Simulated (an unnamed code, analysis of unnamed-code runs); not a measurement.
# MgH2(100): segregation of Pt_Mg

Question: does neutral Pt_Mg prefer the (100) surface of MgH2 or the inside, and by how much? The same defect is put at one site in each of several layers from the top towards the middle of one slab. Model: a cell of 108 host atoms with 1 Mg taken out and 1 Pt put in.

Program: the unnamed code. Level of theory: plane-wave PAW DFT, PBEsol; a slab with vacuum, neutral defects. Results are calculated unless marked as measured.

Most raw output is cut from this account.

### 1. The starting structure

The cell holds 108 atoms: 35 Mg, 72 H and 1 Pt. Its edges and angles: a = 8.978 Å, b = 8.953 Å, c = 26.000 Å, α = 90.0°, β = 90.0°, γ = 90.0°. It derives from MgH2 (space group P4_2/mnm), repeated 3×2×1. Vacuum lies along c. Nearest the centre at fractional (0.666, 0.485, 0.717): Pt60 at 0.00 Å, H52 at 1.88 Å, H88 at 1.88 Å, H51 at 1.89 Å, H108 at 2.02 Å, H72 at 2.02 Å, Mg24 at 2.99 Å, Mg96 at 2.99 Å.

The cell's shortest repeat is 9.0 Å.

### 2. The clean slab

The slab is cut stoichiometric, symmetric and without a dipole, at the in-plane lattice of the database's bulk structure, and all its atoms relax. Miller indices refer to pymatgen's conventional standard cell, whose axes can be ordered otherwise than in the space-group symbol.

slab/input.yaml

```yaml
crystal:
  lattice:
    - [0.0, 2.992537, 0.0]
    - [-4.476694, 0.0, 0.0]
    - [0.0, 0.0, 26.0]
  atoms:
    - { symbol: Mg, position: [0.5, 0.5, 0.2847743] }
    - { symbol: Mg, position: [1.0, 0.0, 0.3708646] }
    - { symbol: Mg, position: [0.5, 0.5, 0.4569549] }
    - { symbol: Mg, position: [1.0, 0.0, 0.5430451] }
    - { symbol: Mg, position: [0.5, 0.5, 0.6291354] }
    - { symbol: Mg, position: [1.0, 0.0, 0.7152257] }
    - { symbol: H, position: [1.0, 0.695572, 0.318448] }
    - { symbol: H, position: [0.5, 0.804428, 0.4045383] }
    - { symbol: H, position: [1.0, 0.304428, 0.2511006] }
    - { symbol: H, position: [0.5, 0.195572, 0.3371909] }
    - { symbol: H, position: [1.0, 0.695572, 0.4906286] }
    - { symbol: H, position: [0.5, 0.804428, 0.5767188] }
    - { symbol: H, position: [1.0, 0.304428, 0.4232812] }
    - { symbol: H, position: [0.5, 0.195572, 0.5093714] }
    - { symbol: H, position: [1.0, 0.695572, 0.6628091] }
    - { symbol: H, position: [0.5, 0.804428, 0.7488994] }
    - { symbol: H, position: [1.0, 0.304428, 0.5954617] }
    - { symbol: H, position: [0.5, 0.195572, 0.681552] }
basis:
  ecutwfc: 420
  xc_grid: 2
hamiltonian:
  xc: pbesol
kpoints:
  mp_grid: { grid: [3, 2, 1] }
scf:
  occupations: { method: fermi_dirac, width: 0.01 }
  max_iter: 100
relax:
  f_tol: 0.01
  max_steps: 100
  random_displacement: { amplitude: 0.03, seed: 944 }
output:
  forces: true
  eigenvalues: true
```

Run with:

```bash
$ dft run input.yaml --threads 4 --pin off --max-ram 15073MiB --backend cpu --events-out ev --progress --plain --runs-dir out
```

It took 11 s on 4 threads of Arm Neoverse V2, shared host; peak memory 0.57 GiB; 33 s of CPU time.

Step by step:

```csv
step,energy less that of the first step (eV),largest force component (eV/Å)
1,0.0000,0.8875
2,-0.2201,0.2683
3,-0.2359,0.2223
4,-0.2472,0.0342
5,-0.2480,0.0048
```

The atoms that moved most (Å, from the sites as typed, ahead of the random displacement, the mean shift of all atoms taken out):

| atom | dx | dy | dz | length |
| --- | --- | --- | --- | --- |
| H16 | -0.181 | 0.002 | 0.162 | 0.243 |
| H9 | -0.180 | -0.001 | -0.162 | 0.242 |
| Mg1 | 0.131 | -0.001 | -0.040 | 0.137 |
| Mg6 | 0.131 | 0.002 | 0.040 | 0.137 |
| H18 | -0.069 | 0.001 | 0.081 | 0.106 |
| H7 | -0.069 | -0.001 | -0.081 | 0.106 |
| H11 | 0.048 | 0.000 | 0.014 | 0.050 |
| H14 | 0.048 | 0.000 | -0.014 | 0.050 |

Final coordinates:

```xyz
18
Lattice="0.0000 2.9925 0.0000 -4.4767 0.0000 0.0000 0.0000 0.0000 26.0000" Properties=species:S:1:pos:R:3
Mg   -2.1044    1.4864    7.3588
Mg    0.0370    2.9833    9.6381
Mg   -2.2031    1.4875   11.8742
Mg    0.0350    2.9842   14.1158
Mg   -2.2017    1.4885   16.3518
Mg    0.1336    2.9855   18.6310
H    -3.1798    2.9829    8.1936
H    -3.5886    1.4872   10.5227
H    -1.5406    2.9825    6.3616
H    -0.8908    1.4869    8.8043
H    -3.0634    2.9839   12.7653
H    -3.5863    1.4881   15.0029
H    -1.3464    2.9837   10.9881
H    -0.8252    1.4878   13.2245
H    -3.1302    2.9847   17.1849
H    -3.7797    1.4894   19.6285
H    -1.3521    2.9846   15.4662
H    -0.9420    1.4885   17.7963
```

With the common shift taken out, atoms move by up to 0.24 Å from the bulk-cut sites, and by up to 0.16 Å along the normal.

On a dense mesh the slab's energy differs by 7 meV an atom, so the sampling is kept; the layers are compared at one sampling, where most of this error should cancel, which was not tested.

### 3. Does the supercell reconstruct?

The clean supercell is relaxed from displaced atoms, since a reconstruction that only the larger cell allows would otherwise be counted to the defect.

pristine.relax/input.yaml

```yaml
crystal:
  lattice:
    - [0.0, 8.977611, 0.0]
    - [-8.953388, 0.0, 0.0]
    - [0.0, 0.0, 26.0]
  atoms:
    - { symbol: Mg, position: [0.16556334, 0.23503806, 0.28303134] }
    - { symbol: Mg, position: [0.33230828, -0.00413736, 0.3706958] }
    - { symbol: Mg, position: [0.1656938, 0.24606717, 0.45669935] }
    - { symbol: Mg, position: [0.33240707, -0.00391261, 0.54291378] }
[... 98 atom lines left out ...]
    - { symbol: H, position: [0.99901691, 0.65037653, 0.42262046] }
    - { symbol: H, position: [0.83239317, 0.59216218, 0.50863503] }
    - { symbol: H, position: [0.9991246, 0.8496056, 0.66095846] }
    - { symbol: H, position: [0.832564, 0.92215618, 0.75494377] }
    - { symbol: H, position: [0.99911834, 0.65101529, 0.59485544] }
    - { symbol: H, position: [0.83246532, 0.60521046, 0.68447405] }
basis:
  ecutwfc: 420
  xc_grid: 2
hamiltonian:
  xc: pbesol
kpoints:
  mp_grid: { grid: [1, 1, 1] }
scf:
  occupations: { method: fermi_dirac, width: 0.01 }
  max_iter: 80
output:
  forces: true
relax:
  f_tol: 0.015
  max_steps: 80
  random_displacement: { amplitude: 0.05, seed: 953 }
```

Run time: 48 s. Hardware: 4 threads; peak memory 2 GiB; 3 min of CPU time.

Atoms end at most 0.02 Å from the small cell's positions, so the small cell's structure is at least a local minimum.

### 4. The defect, layer by layer

Each layer's defect is relaxed from random displacements. Layer 1 is shown in full.

layer1_M0.relax/input.yaml

```yaml
crystal:
  lattice:
    - [0.0, 8.977611, 0.0]
    - [-8.953388, 0.0, 0.0]
    - [0.0, 0.0, 26.0]
  atoms:
    - { symbol: Mg, position: [0.16550854, 0.23460584, 0.28315647] }
    - { symbol: Mg, position: [0.33237816, -0.0041521, 0.37086076] }
[... 2 atom lines left out ...]
    - { symbol: Mg, position: [0.16573366, 0.24593428, 0.62885677] }
    - { symbol: Mg, position: [0.33224413, -0.01502566, 0.71651749] }
[... 5 atom lines left out ...]
    - { symbol: H, position: [0.16572536, 0.40138897, 0.57725973] }
[... 2 atom lines left out ...]
    - { symbol: H, position: [0.33238025, 0.34892562, 0.6611525] }
    - { symbol: H, position: [0.16580778, 0.42281894, 0.75496132] }
    - { symbol: H, position: [0.33240787, 0.1517801, 0.59453762] }
    - { symbol: H, position: [0.16565458, 0.10448913, 0.68414184] }
[... 3 atom lines left out ...]
    - { symbol: Mg, position: [0.3323931, 0.49603213, 0.54288022] }
    - { symbol: Mg, position: [0.16571965, 0.74599177, 0.62880343] }
    - { symbol: Mg, position: [0.3324714, 0.48514521, 0.71650656] }
[... 8 atom lines left out ...]
    - { symbol: H, position: [0.33234451, 0.84896243, 0.66111251] }
[... 1 atom line left out ...]
    - { symbol: H, position: [0.33240325, 0.65182201, 0.59449256] }
    - { symbol: H, position: [0.16578451, 0.60450553, 0.68406727] }
[... 4 atom lines left out ...]
    - { symbol: Mg, position: [0.49906603, 0.24596847, 0.62886545] }
    - { symbol: Mg, position: [0.66558983, -0.01501292, 0.71648852] }
[... 5 atom lines left out ...]
    - { symbol: H, position: [0.49906213, 0.40138095, 0.57725272] }
[... 2 atom lines left out ...]
    - { symbol: H, position: [0.66574386, 0.34900554, 0.66113874] }
    - { symbol: H, position: [0.4991228, 0.4226327, 0.75493524] }
    - { symbol: H, position: [0.66572671, 0.15178856, 0.59453103] }
    - { symbol: H, position: [0.49900631, 0.10457125, 0.68416564] }
[... 3 atom lines left out ...]
    - { symbol: Mg, position: [0.66572424, 0.49604286, 0.54287736] }
    - { symbol: Mg, position: [0.49904474, 0.74597716, 0.62883366] }
    - { symbol: Pt, position: [0.66580407, 0.48512773, 0.71653218] }
[... 5 atom lines left out ...]
    - { symbol: H, position: [0.49904256, 0.90141083, 0.57723221] }
[... 1 atom line left out ...]
    - { symbol: H, position: [0.4990533, 0.59120338, 0.50830253] }
    - { symbol: H, position: [0.6657292, 0.84890954, 0.66110496] }
    - { symbol: H, position: [0.49892339, 0.92228611, 0.75488459] }
    - { symbol: H, position: [0.66570437, 0.65178027, 0.59450403] }
    - { symbol: H, position: [0.4990921, 0.60461757, 0.68413895] }
[... 4 atom lines left out ...]
    - { symbol: Mg, position: [0.83238841, 0.24597977, 0.62885525] }
    - { symbol: Mg, position: [0.99891685, -0.01503642, 0.71650306] }
[... 5 atom lines left out ...]
    - { symbol: H, position: [0.83239897, 0.40138606, 0.57724657] }
[... 2 atom lines left out ...]
    - { symbol: H, position: [0.99907344, 0.34888118, 0.66117202] }
    - { symbol: H, position: [0.83251442, 0.42275998, 0.75496021] }
    - { symbol: H, position: [0.9990534, 0.15183207, 0.59452104] }
    - { symbol: H, position: [0.83232015, 0.10445872, 0.68410654] }
[... 3 atom lines left out ...]
    - { symbol: Mg, position: [0.99907081, 0.4960371, 0.54288165] }
    - { symbol: Mg, position: [0.83238272, 0.7459377, 0.6288088] }
    - { symbol: Mg, position: [0.99914792, 0.48515816, 0.71649962] }
[... 5 atom lines left out ...]
    - { symbol: H, position: [0.83241637, 0.90140851, 0.57722515] }
[... 1 atom line left out ...]
    - { symbol: H, position: [0.83240353, 0.59122965, 0.50830966] }
    - { symbol: H, position: [0.99904474, 0.84890154, 0.66111814] }
    - { symbol: H, position: [0.83221676, 0.92252741, 0.75492861] }
    - { symbol: H, position: [0.99906112, 0.65177327, 0.59450453] }
    - { symbol: H, position: [0.8324247, 0.60459793, 0.6841247] }
basis:
  ecutwfc: 420
  xc_grid: 2
hamiltonian:
  xc: pbesol
kpoints:
  mp_grid: { grid: [1, 1, 1] }
scf:
  occupations: { method: fermi_dirac, width: 0.01 }
  max_iter: 100
output:
  forces: true
relax:
  f_tol: 0.03
  max_steps: 90
  random_displacement: { amplitude: 0.05, seed: 945 }
```

Run time: 2.1 min. Hardware: 4 threads; peak memory 2.1 GiB.

Relaxation path:

```csv
step,energy less that of the first step (eV),largest force component (eV/Å)
1,0.0000,2.2071
2,-1.7387,1.5079
3,-2.3303,0.8650
4,-2.4644,0.2576
5,-2.4887,0.3124
6,-2.5145,0.0660
7,-2.5172,0.0399
8,-2.5181,0.0593
9,-2.5203,0.0241
10,-2.5203,0.0241
11,-2.5209,0.0322
12,-2.5211,0.0081
13,-2.5211,0.0081
```

The atoms that moved most (Å, from the sites as typed, ahead of the random displacement, the mean shift of all atoms taken out):

```
atom      dx      dy      dz  length
 H88   0.074  -0.454  -0.120   0.475
 H52   0.066   0.450  -0.115   0.470
 H72  -0.072   0.230   0.241   0.341
H108  -0.070  -0.231   0.240   0.340
 H51  -0.184   0.000  -0.124   0.222
 H33   0.150   0.051   0.130   0.205
H105   0.149  -0.050   0.129   0.203
Pt60  -0.109  -0.001  -0.137   0.175
```

Neighbours of Pt60 at the end:

```csv
atom,distance (Å)
H88,1.635
H52,1.635
H72,1.698
H108,1.698
H51,1.829
Mg96,2.923
Mg24,2.923
Mg77,3.394
Mg41,3.394
Mg59,3.432
Mg95,3.433
```

All relaxations:

```
layer  depth (Å)  moment (μB)    outcome  structures computed  largest displacement from the input (Å)     time
    1       1.00            0  converged                   13                                     0.48  2.1 min
    2       3.28            0  converged                   15                                     0.86  3.1 min
    3       5.51            0  converged                   19                                     0.56  3.6 min
```

The relaxation ends 23 meV an atom lower than the displaced start, with a largest force component of 0.0081 eV/Å.

### 5. Energies and states

Single points on the relaxed structures give the energies, all at one sampling, and show where the defect's states lie.

layer1_M0.point.pbesol/input.yaml

```yaml
crystal:
  lattice:
    - [0.0, 8.977611, 0.0]
    - [-8.953388, 0.0, 0.0]
    - [0.0, 0.0, 26.0]
  atoms:
    - { symbol: Mg, position: [0.16528774, 0.23482091, 0.28323578] }
    - { symbol: Mg, position: [0.33203204, -0.00465948, 0.3707729] }
[... 48 atom lines left out ...]
    - { symbol: H, position: [0.66526397, 0.36937125, 0.6565479] }
    - { symbol: H, position: [0.54887588, 0.4150364, 0.75071018] }
[... 7 atom lines left out ...]
    - { symbol: Pt, position: [0.66522028, 0.49705858, 0.71145176] }
[... 11 atom lines left out ...]
    - { symbol: H, position: [0.52430737, 0.61243578, 0.69359293] }
[... 15 atom lines left out ...]
    - { symbol: H, position: [0.78154997, 0.41427262, 0.75051906] }
[... 19 atom lines left out ...]
    - { symbol: H, position: [0.80631369, 0.61223794, 0.69354969] }
basis:
  ecutwfc: 420
  xc_grid: 2
hamiltonian:
  xc: pbesol
kpoints:
  mp_grid: { grid: [1, 1, 1] }
scf:
  occupations: { method: fermi_dirac, width: 0.01 }
  max_iter: 100
output:
  forces: true
  eigenvalues: true
  eigenstates: { localisation: true }
  populations: true
checkpoint:
  write: "../layer1_M0.point.pbesol.run"
  compress: false
  write_wavefunctions: false
  write_every: 100000
```

Elapsed: 24 s, on 4 threads; peak memory 2.2 GiB.

From eigenstates.tsv, first k-point; energies on the run's zero. The participation number counts the atoms that a state is spread over, of 108; bands count from 0.

```
spin  band  energy (eV)  occupation  participation  largest share on  share
both   214       -2.031        2.00            9.0               H34   0.27
both   215       -1.932        2.00            8.6              H106   0.21
both   216       -1.911        2.00           11.6               H45   0.16
both   217       -1.907        2.00           15.0               H81   0.11
both   218       -1.759        2.00            8.5              Pt60   0.30
both   219       -0.184        2.00            4.7              Pt60   0.41
both   220        1.556        0.00           15.8              Pt60   0.15
both   221        2.249        0.00           28.1               H45   0.06
both   222        2.342        0.00           28.1               H16   0.08
both   223        2.474        0.00           16.0              Mg24   0.13
both   224        2.569        0.00           84.6               H36   0.02
```

Under PBEsol, periodic cell with vacuum at the zone centre alone, the highest filled state is spread over 5 of 108 atoms, and the lowest empty one, 1.74 eV above it, is spread over 16 of 108 atoms.

Löwdin populations of the atoms near the centre, and their excess over far atoms of the same element, which can also hold differences between inequivalent host sites (the log counts sites from 0):

```csv
atom,distance from the centre (Å),electrons,excess
Pt60,0.17,17.809,-
H88,1.50,1.248,-0.421
H52,1.51,1.248,-0.421
H108,1.80,1.418,-0.251
H72,1.81,1.417,-0.251
H51,1.87,1.592,-0.077
Mg96,2.91,8.581,0.011
Mg24,2.92,8.580,0.010
```

Against the clean slab and Mg (hcp) and Pt (fcc):

```csv
layer,depth (Å),total moment (μB),formation energy (eV),against the deepest layer (eV)
1,1.00,0,0.25,-1.00
2,3.28,0,0.91,-0.35
3,5.51,0,1.25,0.00
```

### 6. What came out

- highest less deepest of the layers obtained (PBEsol): -1.00 eV
- layer of the lowest energy (PBEsol): 1

What this shows: Under PBEsol Pt_Mg is 1.00 eV lower in layer 1 than in layer 3, 5.5 Å down, so it segregates to the surface. At 600 K the Boltzmann factor between the best layer and the deepest is about 10^8 a site, entropy of vibration left out. The two deepest layers differ by 0.35 eV, so it has not levelled off: the slab is too thin, or the sites are unlike. The clean slab's gap at this sampling is 4.15 eV. Limits: neutral states alone; one site a layer, which need not be the same crystallographic site in every layer, at most four layers; one defect on one side of the slab, 9.0 Å from its images and with no dipole correction; the deepest layer of so thin a slab is not yet bulk, and the thickness was not varied; the in-plane lattice is the database's, not relaxed here; no adsorbates, no temperature.

[Logs are printed without paths, hosts, clocks, repeated set-up lines and the standing remarks that a program may print on its own settings, such as how far it seeks lower states.]

[Hosts, paths, dates, database ids (printed as entryN), source tags and the programs' standing remarks are cut or masked in the printed files.]

[Maps of the electrostatic potential energy from the unnamed code leave out the sawtooth potential of an applied field or a dipole correction, so their vacuum need not be flat.]
